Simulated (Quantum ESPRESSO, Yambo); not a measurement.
# Mg2Ge (Fm-3m): G0W0 on several meshes in Yambo, part 2 of 2

Wanted: mesh dependence and cost of G0W0 for Mg2Ge (Fm-3m).

Quantum ESPRESSO 7.5 and Yambo 5.3.0; PBE and many-body steps on it, plane waves. Known limits of the many-body steps: not at the basis limit; no spin-orbit coupling; coarse k mesh.

So far. Step 4 (4×4×4): The gap on the mesh goes from 0.13 eV to 0.45 eV, a correction of +0.32 eV. Step 5 (Empty states on the mesh, 2×2×2 mesh, 131 bands): On this mesh the gap is 0.135 eV.

The database entry behind the starting cell differs from later determinations by our own check (0.1 to 0.3 % short, probably kX units), so it need not match the best structure at ambient conditions.

### 6. Conversion and set-up

This step: Yambo 5.3.0; conversion and set-up on PBE, plane waves, norm-conserving pseudopotentials.

The run is started by

```bash
$ (cd o/x.save; p2y > p2y.log; mv SAVE ../..); yambo > setup.log
```

What it wrote:

```text
 Yambo, version 5.3.0

 [02] CORE Variables Setup
 =========================

  [02.01] Unit cells
  ==================

  Cell kind             :  FCC
  Atoms in the cell     :  Mg  Ge
  number of Mg atoms    :  2
  number of Ge atoms    :  1

  List of atomic masses
  Mass of Mg    :  24.30500
  Mass of Ge    :  72.63000

  List of atomic coordinates    : [cc]
  Mg1       :  3.013168  3.013168  3.013168  order 1
  Mg2       :  9.039505  9.039505  9.039505  order 2
  Ge1       :  0.000000  0.000000  0.000000  order 3

[...]
0.000000  0.000000  0.000000  0.000000  0.000000  0.000000  0.000000  0.000000

 [03] Transferred momenta grid and indexing
 ==========================================

 IBZ Q-points                                      :  3
 BZ  Q-points                                      :   8

 K/Q-points units:
 rlu = crystal or reduced units; cc = cartesian coordinates; iku = interal k-units

 Q [1]          [rlu]:  0.000000  0.000000  0.000000
 Q [2]          [rlu]:  0.15901E-16  0.15901E-16 -0.50000
 Q [3]          [rlu]:  0.20865E-16 -0.50000     -0.50000

  [03.01] X indexes
  =================

   [03.01.01] Sigma indexes
   ========================

 [06] Game Over & Game summary
```

### 7. 2×2×2

This step: G0W0 on PBE, plane waves, norm-conserving pseudopotentials.

gw11.in reads:

```
HF_and_locXC
gw0
dyson
ppa
em1d
rim_cut
RandQpts= 1000000
RandGvec= 1 RL
EXXRLvcs= 116 Ry
VXCRLvcs= 464 Ry
Chimod= "HARTREE"
% BndsRnXp
 1 | 131 |
%
NGsBlkXp= 11.5 Ry
% LongDrXp
 1 | 1 | 1 |
%
% GbndRnge
 1 | 131 |
%
DysSolver= "n"
ExtendOut
PPAPntXp= 27.21138 eV
% QPkrange
 1 | 1 | 20 | 23 |
 3 | 3 | 20 | 23 |
%
```

The run is started by

```bash
$ OMP_NUM_THREADS=1 mpirun -n 4 yambo -F gw11.in -J gw11 -C gw11 > gw11.log
```

What it wrote:

```text
 Yambo, version 5.3.0

 [02] CORE Variables Setup
 =========================

  [... cell, symmetries and grids as in the set-up ...]

  [02.05] Energies & Occupations
  ==============================

  [X] === General ===
  [X] Electronic Temperature                        :  0.000000  0.000000 [eV K]
  [X] Bosonic    Temperature                        :  0.000000  0.000000 [eV K]
  [X] Finite Temperature mode                       : no
  [X] El. density                                   :  0.64752E+24 [cm-3]
  [X] Fermi Level                                   :  7.521219 [eV]

  [X] === Gaps and Widths ===
  [X] Conduction Band Min                           :  0.134711 [eV]
  [X] Valence Band Max                              :  0.000000 [eV]
  [X] Filled Bands                                  :  21
  [X] Empty Bands                                   :   22  131
  [X] Direct Gap                                    :  1.045468 [eV]
  [X] Direct Gap localized at k                     :  1
  [X] Indirect Gap                                  :  0.134711 [eV]
  [X] Indirect Gap between kpts                     :  1  3
  [X] Last valence band width                       :  2.021717 [eV]
  [X] 1st conduction band width                     :  0.910757 [eV]

 [03] Transferred momenta grid and indexing
 ==========================================

 IBZ Q-points                                      :  3
 BZ  Q-points                                      :   8

 K/Q-points units:
 rlu = crystal or reduced units; cc = cartesian coordinates; iku = interal k-units

 Q [1]          [rlu]:  0.000000  0.000000  0.000000
 Q [2]          [rlu]:  0.15901E-16  0.15901E-16 -0.50000
 Q [3]          [rlu]:  0.20865E-16 -0.50000     -0.50000

 [04] Coloumb potential Random Integration (RIM)
[...]
[Hartree-Fock] El. density                        :  0.64752E+24 [cm-3]
  [Hartree-Fock] Fermi Level                        :  7.521219 [eV]

  [Hartree-Fock] === Gaps and Widths ===
  [Hartree-Fock] Conduction Band Min                :  1.005222 [eV]
  [Hartree-Fock] Valence Band Max                   : -0.739616 [eV]
  [Hartree-Fock] Filled Bands                       :  21
  [Hartree-Fock] Empty Bands                        :   22  131
  [Hartree-Fock] Direct Gap                         :  1.744839 [eV]
  [Hartree-Fock] Direct Gap localized at k          :  2
  [Hartree-Fock] Indirect Gap                       :  1.744839 [eV]
  [Hartree-Fock] Indirect Gap between kpts          :  2  2
  [Hartree-Fock] Last valence band width            :  3.367825 [eV]
  [Hartree-Fock] 1st conduction band width          :  4.778632 [eV]

 [08] Dyson equation: Newton solver
 ==================================

  [08.01] G0W0 (W PPA)
  ====================

  [  GW  ] Bands range     :    1  131
  [GW/PPA] G damping       :  0.100000 [eV]

  QP @ state[ 1 ] K range:  1  1
  QP @ state[ 1 ] b range:  20  23
  QP @ state[ 2 ] K range:  3  3
  QP @ state[ 2 ] b range:  20  23

   Sc/G bands                                       :    1  131
   Sc/G damping                                     :  0.100000 ev
   Sc bands terminator                              : no
   Sx RL components                                 :   9305

   QP @ state[ 1 ] K range                          :  1  1
   QP @ state[ 1 ] b range                          :  20  23
   QP @ state[ 2 ] K range                          :  3  3
   QP @ state[ 2 ] b range                          :  20  23
   GF energies kind                                 : Perdew, Burke & Ernzerhof(X)+Perdew, Burke & Ernzerhof(C)
   GF WF`s kind                                     : Perdew, Burke & Ernzerhof(X)+Perdew, Burke & Ernzerhof(C)
   Xs energies kind                                 : Perdew, Burke & Ernzerhof(X)+Perdew, Burke & Ernzerhof(C)
   Xs WF`s kind                                     : Perdew, Burke & Ernzerhof(X)+Perdew, Burke & Ernzerhof(C)

 [11] Game Over & Game summary
```

Numbers from this step:

```yaml
g0w0_gap_on_the_points_computed: 0.5320 eV
starting_gap_on_the_mesh: 0.1347 eV
k_of_the_valence_top: 0, 0, 0
k_of_the_conduction_bottom: 0, -0.5, -0.5
least_direct_g0w0_gap_on_the_computed_points: 1.788 eV
z_at_the_valence_top: 0.7961
z_at_the_conduction_bottom: 0.8100
```

Against G0W0 in Yambo (4×4×4 mesh, 131 bands, screening to 156.5 eV, Godby-Needs plasmon pole), the gap moves by +0.081 eV.

### 8. Side by side

```
  run   mesh  bands  screening cutoff (eV)  DFT gap (eV)  gap on the mesh (eV)  direct (eV)
4×4×4  4×4×4    131                  156.5         0.135                 0.451        1.621
2×2×2  2×2×2    131                  156.5         0.135                 0.532        1.788
```

### 9. Outcome

```yaml
4x4x4: 0.451 eV
2x2x2: 0.532 eV
known_limits: not at the basis limit; no spin-orbit coupling; coarse k mesh
```

In words: 2×2×2: +0.081 eV against 4×4×4. Bands and cutoff are finite, so the gap is not at the basis limit. The miss can reach some tenths of an eV and take either sign; the mesh is an error of its own. In the G0W0 runs levels were corrected at 2 k points alone, so a gap called «on the mesh» is the least over those, and an edge elsewhere would be missed. The 4×4×4 mesh is coarse for this cell, which bears on the long-range parts of exchange and screening. The many-body steps are scalar-relativistic: spin-orbit coupling is not in them.

[Paths, hosts, dates, memory and timing lines, banners, echoed tables and standing remarks are left out of the program output.]

[Logs are printed without paths, hosts, clocks, repeated set-up lines and the standing remarks that a program may print on its own settings, such as how far it seeks lower states.]

[Runs of the session that timed out or met a known fault of the program may be left out.]

[Hosts, paths, dates, database ids (printed as entryN), source tags and the programs' standing remarks are cut or masked in the printed files.]
